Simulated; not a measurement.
# TiO2: band edges, effective masses and transport, part 2 of 4

Aim: where do the bands of TiO2 have their extrema, how heavy are electrons and holes, and what Seebeck coefficient follows?

DFT PBEsol, scalar-relativistic, plane waves, PAW; PAW set soft_1.

So far, gap on the ground-state mesh (eV): step 2 (a first look on a coarse mesh) 2.24.

### 3. Relaxation

Gaps and masses hang on the geometry, which is therefore relaxed at this level first.

input.yaml

```yaml
crystal:
  lattice:
    - [2.9682645463, 0.0, 0.0]
    - [0.0002080834, 4.7076067549, 0.0]
    - [1.4835696211, 0.242353462, 7.0834647979]
  atoms:
    - { symbol: Ti, position: [0.66170814, 0.52047436, 0.68449636] }
    - { symbol: Ti, position: [0.34464021, 0.48025965, 0.31695987] }
    - { symbol: Ti, position: [0.00337187, 0.00038881, 0.00070319] }
    - { symbol: O, position: [0.56802567, 0.81530006, 0.87282718] }
    - { symbol: O, position: [0.22940715, 0.70300728, 0.54951473] }
    - { symbol: O, position: [0.90649721, 0.69183699, 0.19517157] }
    - { symbol: O, position: [0.10123624, 0.30895342, 0.80624322] }
    - { symbol: O, position: [0.77792634, 0.29772875, 0.45187807] }
    - { symbol: O, position: [0.44003816, 0.18543769, 0.1285388] }
kpoints:
  mp_grid: { grid: [8, 6, 8] }
hamiltonian:
  xc: pbesol
  pseudopotentials: { kind: paw, paw: { folder: soft_1 }, xc_functional: pbe }
scf:
  occupations: { method: gaussian, width: 0.02 }
output:
  forces: true
  stress: true
  eigenvalues: true
  write_density: true
  write_potential: true
  elf: true
  volumetric_format: npy
basis:
  ecutwfc: 600.0
relax:
  adjacent_minimum: "off"
  f_tol: 0.005
  max_steps: 80
  cell: { stress_tol: 0.05 }
```

Started as:

```
$ dft run input.yaml --threads 4 --pin off --max-ram 16384MiB --backend cpu --events-out ev --progress --plain --runs-dir out
```

Numbers of over 12 decimals in the logs are rounded to 6 here.

Output:

```text
[...]
Crystal: 9 atoms, lattice volume = 98.980 Å³
Basis set: ecut = 600 eV, 3291 PW (Γ), exchange–correlation on 48×80×120 points (8 copies of the dense FFT grid, shifted against one another)
Bands: 45, of which v1, the nominal top of the filled ones, is band 36 counted from 1 (35 counted from 0)
Symmetry: 1 space group operations
[...]
k-points: 196 of 384 (time reversal used)
[...]
SCF iter   1: F=—  HF=-10799.713098 eV  |F-HF|=—  |Δ(HF+E_count)|=         —  Δρ=5.24e-2  dr2=3.10e0  ethr=3.10e-3  ⟨swp⟩=5.5  Hψ=31265  notcnv=0
[...]
SCF iter  10: F=-10799.214383 eV  HF=-10799.214383 eV  |F-HF|=1.92e-9  |Δ(HF+E_count)|=   2.13e-8  Δρ=3.66e-6  dr2=1.15e-8  ethr=1.39e-10  ⟨swp⟩=8.7  Hψ=53334  notcnv=0
SCF 1 converged in 10 iterations: F = -10799.214383 eV  dr2 = 1.15e-8
[...]
relax step   1: F+E_penalty+E_count = -10799.21438321 eV  Δ(F+E_penalty+E_count) = +0.000e0 eV  max|allowed force component| = 1.797e-1 eV/Å  Δτ_max = 0.0000 Å  P = -2.802 GPa  Ω = 98.980 Å³  (10 SCF iters, dr2 threshold 1.00e-7 eV, accepted)
Crystal: 9 atoms, lattice volume = 98.135 Å³
Basis set: ecut = 600 eV, 3259 PW (Γ), exchange–correlation on 48×80×120 points (8 copies of the dense FFT grid, shifted against one another)
[...]
iter 1 solved again at ethr=2.19e-6 eV; its pass at ethr=3.10e-3 eV (dr2=1.58e-3 eV) is discarded
[...]
SCF iter   7: F=-10799.226871 eV  HF=-10799.226871 eV  |F-HF|=6.33e-8  |Δ(HF+E_count)|=   1.02e-6  Δρ=1.18e-5  dr2=1.89e-7  ethr=1.25e-9  ⟨swp⟩=10.0  Hψ=61502  notcnv=0
SCF 2 converged in 7 iterations: F = -10799.226871 eV  dr2 = 1.89e-7
  Residual-converged pass: ⟨swp⟩=1.0  Hψ=9608  notcnv=0  max |occ|·‖R‖ = 7.0e-9 eV (tolerance 1.0e-8 eV)  dr2=1.89e-7  dr2_onsite=7.38e-9  max |Δocc| = 0.0e0
relax step   2: F+E_penalty+E_count = -10799.22687088 eV  Δ(F+E_penalty+E_count) = -1.249e-2 eV  max|allowed force component| = 1.244e-1 eV/Å  Δτ_max = 0.0067 Å  P = -0.817 GPa  Ω = 98.135 Å³  energy of the carried Pulay correction = +9.959e-5 eV  (7 SCF iters, dr2 threshold 9.00e-7 eV, accepted)
Crystal: 9 atoms, lattice volume = 97.880 Å³
Basis set: ecut = 600 eV, 3247 PW (Γ), exchange–correlation on 48×80×120 points (8 copies of the dense FFT grid, shifted against one another)
[...]
SCF iter   6: F=-10799.228580 eV  HF=-10799.228580 eV  |F-HF|=1.27e-7  |Δ(HF+E_count)|=   1.55e-7  Δρ=1.93e-5  dr2=3.83e-7  ethr=1.25e-9  ⟨swp⟩=10.0  Hψ=70135  notcnv=0
SCF 3 converged in 6 iterations: F = -10799.228580 eV  dr2 = 3.83e-7
[...]
relax step   3: F+E_penalty+E_count = -10799.22857964 eV  Δ(F+E_penalty+E_count) = -1.709e-3 eV  max|allowed force component| = 4.139e-2 eV/Å  Δτ_max = 0.0060 Å  P = +0.079 GPa  Ω = 97.880 Å³  energy of the carried Pulay correction = +1.298e-4 eV  (6 SCF iters, dr2 threshold 9.00e-7 eV, accepted)
[...]
relax step   4: F+E_penalty+E_count = -10799.22864936 eV  Δ(F+E_penalty+E_count) = -6.971e-5 eV  max|allowed force component| = 5.010e-2 eV/Å  Δτ_max = 0.0140 Å  P = +0.007 GPa  Ω = 97.948 Å³  energy of the carried Pulay correction = +1.217e-4 eV  (7 SCF iters, dr2 threshold 1.07e-7 eV, accepted)
[...]
relax step   5: F+E_penalty+E_count = -10799.22937196 eV  Δ(F+E_penalty+E_count) = -7.226e-4 eV  max|allowed force component| = 2.294e-2 eV/Å  Δτ_max = 0.0063 Å  P = +0.012 GPa  Ω = 97.986 Å³  energy of the carried Pulay correction = +1.172e-4 eV  (5 SCF iters, dr2 threshold 7.95e-7 eV, accepted)
[...]
relax step   6: F+E_penalty+E_count = -10799.22949827 eV  Δ(F+E_penalty+E_count) = -1.263e-4 eV  max|allowed force component| = 1.021e-2 eV/Å  Δτ_max = 0.0075 Å  P = +0.002 GPa  Ω = 97.975 Å³  energy of the carried Pulay correction = +1.185e-4 eV  (7 SCF iters, dr2 threshold 3.29e-8 eV, accepted)
[...]
relax step   7: F+E_penalty+E_count = -10799.22952845 eV  Δ(F+E_penalty+E_count) = -3.018e-5 eV  max|allowed force component| = 1.099e-3 eV/Å  Δτ_max = 0.0035 Å  P = +0.003 GPa  Ω = 97.971 Å³  energy of the carried Pulay correction = +1.190e-4 eV  (7 SCF iters, dr2 threshold 6.52e-9 eV, accepted)
[...]
SCF iter   5: F=-10799.229412 eV  HF=-10799.229412 eV  |F-HF|=1.09e-10  |Δ(HF+E_count)|=  6.55e-11  Δρ=2.03e-7  dr2=4.72e-11  ethr=1.00e-12  ⟨swp⟩=5.8  Hψ=36667  notcnv=0
SCF 8 converged in 5 iterations: F = -10799.229412 eV  dr2 = 4.72e-11
relax step   8: F+E_penalty+E_count = -10799.22941211 eV  Δ(F+E_penalty+E_count) = +1.163e-4 eV  max|allowed force component| = 1.104e-3 eV/Å  Δτ_max = 0.0000 Å  P = +0.002 GPa  Ω = 97.971 Å³  stress off target by 8.07e-3 GPa  SCF on the basis re-selected at this cell (its energy is not comparable with the rows above)  (5 SCF iters)
basis re-selected at this cell: Δ(F+E_penalty+E_count) = +1.163e-4 eV, ΔP = -0.001 GPa vs the last step (what re-selecting the basis moved, of the pressure what is left beyond the Pulay correction that the steps carried, after the strain that the cell walked since its last selection, with what the two solves' SCF thresholds leave and, on support functions, any second-order correction that the steps lacked; it is no m [...]
SCF converged after 5 iterations
Free energy (F): -10799.229412 eV
[...]
Internal energy: -10799.229412 eV  (E = F + TS)
E sigma→0 (E₀):  -10799.229412 eV
Fermi energy:    9.019554 eV
[...]
--- Forces (eV/Å), atoms counted from 1 ---
  atom   1  Ti     0.00007849    -0.00008868     0.00100038
  atom   2  Ti     0.00005652     0.00006412    -0.00102350
  atom   3  Ti     0.00024421     0.00000329    -0.00000711
  atom   4  O     -0.00009769    -0.00014603    -0.00016247
  atom   5  O     -0.00002918    -0.00012944     0.00060871
  atom   6  O     -0.00007521     0.00109211     0.00066161
  atom   7  O     -0.00004502    -0.00110367    -0.00064526
  atom   8  O     -0.00004373     0.00014155    -0.00060797
  atom   9  O     -0.00008870     0.00016667     0.00017574
  max |Σ_I F_I| component: 3.20e-7 eV/Å
--- Stress (GPa, compression-positive) ---
        0.001306      -0.000170       0.000222
       -0.000170       0.005498       0.004391
        0.000222       0.004391       0.000560
  P = ⅓ Tr σ = 0.0025 GPa (0.025 kbar)
--- Band table (eV; the first three rows and the last of 196) ---
  k-point 0: bands = [... 32 lower, 7.4600, 7.5116, 7.6082, 7.8164, 10.1643, 10.5896, 10.7029, 10.8277, ... 5 higher]
  k-point 1: bands = [... 32 lower, 7.4060, 7.4117, 7.5212, 7.8592, 10.1942, 10.6368, 10.6996, 10.7769, ... 5 higher]
  k-point 2: bands = [... 32 lower, 7.2447, 7.2814, 7.3741, 7.8747, 10.2599, 10.6672, 10.6975, 10.7611, ... 5 higher]
  k-point 195: bands = [... 32 lower, 6.5623, 7.1152, 7.2079, 7.2963, 10.3119, 10.4789, 10.9258, 11.3634, ... 5 higher]
--- Relaxed structure (7 steps of the walk, 7 accepted, 1 SCFs on fresh bases) ---
  F+E_penalty+E_count = -10799.22941211 eV   max|allowed force component| = 1.104e-3 eV/Å   (the final SCF, on the basis selected at the relaxed cell)
  cell:  # Å, volume = 97.9709 Å³
    - [2.948211, -6.0752348736350484e-5, 0.000116954]
    - [0.000110326, 4.709233, -0.027320]
    - [1.473821, 0.201299, 7.055373]
  atoms:
    - { symbol: Ti, position: [0.661984, 0.514432, 0.684042] }
    - { symbol: Ti, position: [0.345326, 0.486321, 0.317366] }
    - { symbol: Ti, position: [0.00349782, 0.000376252, 0.000703994] }
    - { symbol: O, position: [0.567205, 0.812599, 0.873633] }
    - { symbol: O, position: [0.228028, 0.701214, 0.551993] }
    - { symbol: O, position: [0.905497, 0.696559, 0.197068] }
    - { symbol: O, position: [0.101861, 0.304194, 0.804339] }
    - { symbol: O, position: [0.779320, 0.299539, 0.449414] }
    - { symbol: O, position: [0.440134, 0.188153, 0.127774] }
```

It took 4.8 min on 4 threads of Arm Neoverse V2, shared host; peak memory 1.3 GiB.

The steps of the relaxation:

| step | energy less that of the first step (eV) | largest force component (eV/Å) | pressure (GPa) | volume (Å³) |
| --- | --- | --- | --- | --- |
| 1 | 0.0000 | 0.1797 | -2.80 | 98.98 |
| 2 | -0.0125 | 0.1244 | -0.82 | 98.13 |
| 3 | -0.0142 | 0.0414 | 0.08 | 97.88 |
| 4 | -0.0143 | 0.0501 | 0.01 | 97.95 |
| 5 | -0.0150 | 0.0229 | 0.01 | 97.99 |
| 6 | -0.0151 | 0.0102 | 0.00 | 97.97 |
| 7 | -0.0151 | 0.0011 | 0.00 | 97.97 |
| 8* | -0.0150 | 0.0011 | 0.00 | 97.97 |

Relaxation steps marked * repeat the geometry before them on a plane-wave basis chosen anew for their cell, so energy and pressure can jump there.

| cell as run | before | after | change |
| --- | --- | --- | --- |
| a (Å) | 2.968 | 2.948 | -0.7 % |
| b (Å) | 4.708 | 4.709 | +0.0 % |
| c (Å) | 7.241 | 7.210 | -0.4 % |
| α (°) | 88.08 | 88.73 | +0.7 % |
| β (°) | 78.18 | 78.20 | +0.0 % |
| volume (Å³/atom) | 11.00 | 10.89 | -1.0 % |

The atoms that moved most (Å, as changes of fractional coordinates times the final cell):

| atom | dx | dy | dz | length |
| --- | --- | --- | --- | --- |
| Ti2 | 0.003 | 0.029 | 0.003 | 0.029 |
| Ti1 | 0.000 | -0.029 | -0.003 | 0.029 |
| O7 | -0.001 | -0.023 | -0.013 | 0.026 |
| O6 | 0.000 | 0.023 | 0.013 | 0.026 |
| O5 | 0.000 | -0.008 | 0.018 | 0.019 |
| O8 | 0.000 | 0.008 | -0.017 | 0.019 |
| O4 | -0.001 | -0.013 | 0.006 | 0.014 |
| O9 | -0.001 | 0.013 | -0.005 | 0.014 |

Numbers from this step:

| Item | Value |
| --- | --- |
| free energy | -10799.2294 eV |
| pressure | 0.002455 GPa |
| energy per atom | -1199.9144 eV |
| volume per atom | 10.89 Å³/atom |
| VBM k | 0, 0, 0.25 |
| gap on the ground-state mesh | 2.290 eV |
| direct gap on the ground-state mesh | 2.335 eV |

Electrostatic potential energy in the ac plane at fractional y = 0.300, with atoms of O within 0.2 Å of it. With pseudopotentials it is smooth inside the atoms' cores, unlike the true potential.

Ten even steps from '_' (-31 eV) to '@' (13 eV), each cell a mean:
```
@@@@@@@@@@@@@@@@@@@@@@@@@@@@@@
%%%%@@@@@@@@@@@@@@@@@@@@@@@@@@
------**%%@@@@@@@@@@@@@@@@%%++
______..==%%@@@@@@@@@@@@@@**::
________..**@@%%@@%%@@%%@@**::
::____..::**%%%%%%##%%%%%%%%++
##++==++##%%%%%%########%%%%%%
@@@@@@@@@@@@@@%%####**####%%%%
@@@@@@@@@@@@@@%%%%######%%%%@@
@@@@@@@@@@@@@@@@@@%%%%%%%%@@@@
@@@@@@@@@@@@@@@@@@%%******%%@@
@@@@@@@@@@@@@@@@%%--..__..::++
**@@@@@@@@@@@@@@##::________::
++%%%%%%%%%%%%%%%%--________..
##%%%%##******##%%##==::..::--
%%%%##**++==++**##%%%%%%####%%
@@%%##**++++++**##%%%%@@@@@@@@
@@@@%%####******##%%@@@@@@@@@@
@@@@@@%%%%######%%%%@@@@@@@@@@
@@@@@@@@##++====**%%@@@@@@@@@@
@@@@@@@@##==::::--##@@@@@@@@@@
@@@@@@@@%%**==--==##@@@@@@@@@@
@@@@@@@@@@@@%%%%%%@@@@@@@@@@@@
@@@@@@@@@@@@@@@@@@@@@@@@@@@@@@
```
Columns run along a (2.9 Å; values clipped at the 3rd and 97th percentile), rows up along c (7.2 Å). Atoms in or near the plane, at fractional coordinates: O at (0.10, 0.80), O at (0.78, 0.45).

ELF in the ac plane at fractional y = 0.300, with atoms of O within 0.2 Å of it. It is the smooth field of the valence electrons, not physical close to the nuclei.

Values, 24 rows by 15 columns, each cell a mean:
```
0.32 0.31 0.25 0.16 0.09 0.07 0.10 0.14 0.15 0.12 0.08 0.07 0.10 0.17 0.27
0.69 0.70 0.65 0.53 0.35 0.18 0.08 0.05 0.04 0.04 0.06 0.13 0.30 0.50 0.63
0.81 0.80 0.81 0.80 0.74 0.58 0.33 0.12 0.04 0.04 0.12 0.34 0.61 0.75 0.81
0.70 0.57 0.61 0.75 0.81 0.77 0.58 0.27 0.08 0.05 0.14 0.43 0.70 0.80 0.80
0.66 0.39 0.37 0.62 0.80 0.81 0.69 0.35 0.10 0.05 0.09 0.31 0.64 0.81 0.81
0.79 0.68 0.64 0.73 0.81 0.81 0.64 0.29 0.09 0.05 0.06 0.13 0.38 0.69 0.81
0.77 0.80 0.80 0.81 0.80 0.72 0.46 0.18 0.08 0.08 0.08 0.08 0.13 0.35 0.63
0.44 0.57 0.63 0.63 0.58 0.44 0.22 0.09 0.07 0.08 0.09 0.08 0.07 0.10 0.24
0.11 0.18 0.24 0.25 0.21 0.14 0.08 0.06 0.06 0.08 0.09 0.09 0.07 0.06 0.07
0.12 0.07 0.05 0.05 0.05 0.05 0.09 0.17 0.27 0.35 0.39 0.40 0.37 0.31 0.21
0.41 0.20 0.07 0.04 0.04 0.08 0.21 0.43 0.62 0.72 0.76 0.77 0.76 0.71 0.60
0.73 0.52 0.23 0.07 0.05 0.11 0.36 0.64 0.78 0.81 0.78 0.72 0.74 0.79 0.80
0.81 0.68 0.37 0.10 0.05 0.09 0.33 0.66 0.80 0.81 0.68 0.45 0.43 0.65 0.80
0.82 0.69 0.34 0.10 0.05 0.06 0.14 0.42 0.73 0.82 0.76 0.56 0.47 0.62 0.79
0.78 0.54 0.21 0.10 0.10 0.11 0.11 0.17 0.41 0.70 0.80 0.78 0.75 0.78 0.81
0.56 0.27 0.11 0.12 0.18 0.21 0.18 0.12 0.12 0.28 0.54 0.70 0.75 0.75 0.71
0.23 0.10 0.07 0.10 0.16 0.20 0.19 0.13 0.08 0.08 0.16 0.30 0.41 0.43 0.37
0.07 0.06 0.08 0.12 0.17 0.20 0.20 0.18 0.13 0.09 0.07 0.07 0.09 0.10 0.09
0.06 0.12 0.25 0.38 0.47 0.52 0.53 0.51 0.47 0.38 0.24 0.12 0.06 0.04 0.04
0.07 0.21 0.45 0.64 0.74 0.78 0.79 0.78 0.76 0.70 0.55 0.33 0.13 0.05 0.04
0.07 0.22 0.49 0.69 0.79 0.81 0.81 0.81 0.81 0.79 0.71 0.53 0.26 0.08 0.04
0.05 0.15 0.39 0.63 0.76 0.81 0.81 0.81 0.82 0.80 0.74 0.58 0.31 0.10 0.04
0.03 0.06 0.16 0.36 0.56 0.69 0.75 0.77 0.77 0.73 0.63 0.44 0.22 0.08 0.04
0.05 0.05 0.07 0.11 0.21 0.36 0.50 0.57 0.57 0.50 0.36 0.20 0.10 0.06 0.05
```
Columns run along a (2.9 Å), rows up along c (7.2 Å). Atoms in or near the plane, at fractional coordinates: O at (0.10, 0.80), O at (0.78, 0.45).

Valence density in the ac plane at fractional y = 0.300, with atoms of O within 0.2 Å of it. It is the smooth field of the valence electrons, not physical close to the nuclei.

Ten even steps from '0' (0.1 e/Å³) to '9' (7.9 e/Å³), each cell a mean:
```
000000000000000
000000000000000
232100000000001
577420000000013
699731000000013
356531000000001
112110000000000
000000000000000
000000000000000
000000000000000
000000000011100
000000001245531
100000001369963
100000001257974
100000000123432
000000000000110
000000000000000
000000000000000
000001100000000
000011221000000
000012332100000
000001222100000
000000010000000
000000000000000
```
Columns run along a (2.9 Å), rows up along c (7.2 Å). Atoms in or near the plane, at fractional coordinates: O at (0.10, 0.80), O at (0.78, 0.45).

### 4. Tighter thresholds

The runs that follow take small differences, which need a base closer to rest than an ordinary relaxation gives.

input.yaml

```yaml
crystal:
  lattice:
    - [2.9482112953, -6.07523e-05, 0.0001169537]
    - [0.0001103256, 4.7092333214, -0.0273201354]
    - [1.4738209347, 0.2012986277, 7.0553733323]
  atoms:
    - { symbol: Ti, position: [0.6619835489, 0.5144316687, 0.6840423275] }
    - { symbol: Ti, position: [0.3453256224, 0.4863214732, 0.3173658685] }
    - { symbol: Ti, position: [0.0034978234, 0.0003762521, 0.0007039941] }
    - { symbol: O, position: [0.5672047511, 0.8125992076, 0.8736329136] }
    - { symbol: O, position: [0.2280275242, 0.7012135654, 0.5519928497] }
    - { symbol: O, position: [0.9054974993, 0.6965590964, 0.1970677866] }
    - { symbol: O, position: [0.1018610909, 0.304193605, 0.8043390583] }
    - { symbol: O, position: [0.7793195017, 0.2995391688, 0.4494141679] }
    - { symbol: O, position: [0.4401336281, 0.1881529729, 0.1277740237] }
kpoints:
  mp_grid: { grid: [8, 6, 8] }
hamiltonian:
  xc: pbesol
  pseudopotentials: { kind: paw, paw: { folder: soft_1 }, xc_functional: pbe }
scf:
  occupations: { method: fixed }
output:
  forces: true
  stress: true
  eigenvalues: true
basis:
  ecutwfc: 600.0
relax:
  adjacent_minimum: "off"
  f_tol: 0.001
  max_steps: 60
  cell: { stress_tol: 0.01 }
```

Output:

```text
[...]
- { symbol: Ti, position: [0.345327, 0.486343, 0.317358] }
    - { symbol: Ti, position: [0.0034997, 0.000376334, 0.000703666] }
    - { symbol: O, position: [0.567202, 0.812581, 0.873640] }
    - { symbol: O, position: [0.228021, 0.701194, 0.552007] }
    - { symbol: O, position: [0.905488, 0.696602, 0.197084] }
    - { symbol: O, position: [0.101869, 0.304150, 0.804323] }
    - { symbol: O, position: [0.779325, 0.299559, 0.449400] }
    - { symbol: O, position: [0.440138, 0.188172, 0.127767] }
[key lines of the parts left out:]
SCF converged after 6 iterations
Free energy (F): -10799.229413 eV
Fermi energy:    7.874158 eV
P = ⅓ Tr σ = 0.0007 GPa (0.007 kbar)
```

The job ended after 63 s (4 threads; peak memory 0.9 GiB; 4.2 min of CPU time).

Little changed from the start: no atom moved by 0.005 Å and no cell edge by 0.1 %.

Numbers from this step:

```yaml
pressure: 6.71e-4 GPa
```

[end of part 2 of 4]

[Launcher and loader lines and one remark on files are left out of these logs.]

[Logs are printed without paths, hosts, clocks, repeated set-up lines and the standing remarks that a program may print on its own settings, such as how far it seeks lower states.]

[Hosts, paths, dates, database ids (printed as entryN), source tags and the programs' standing remarks are cut or masked in the printed files.]
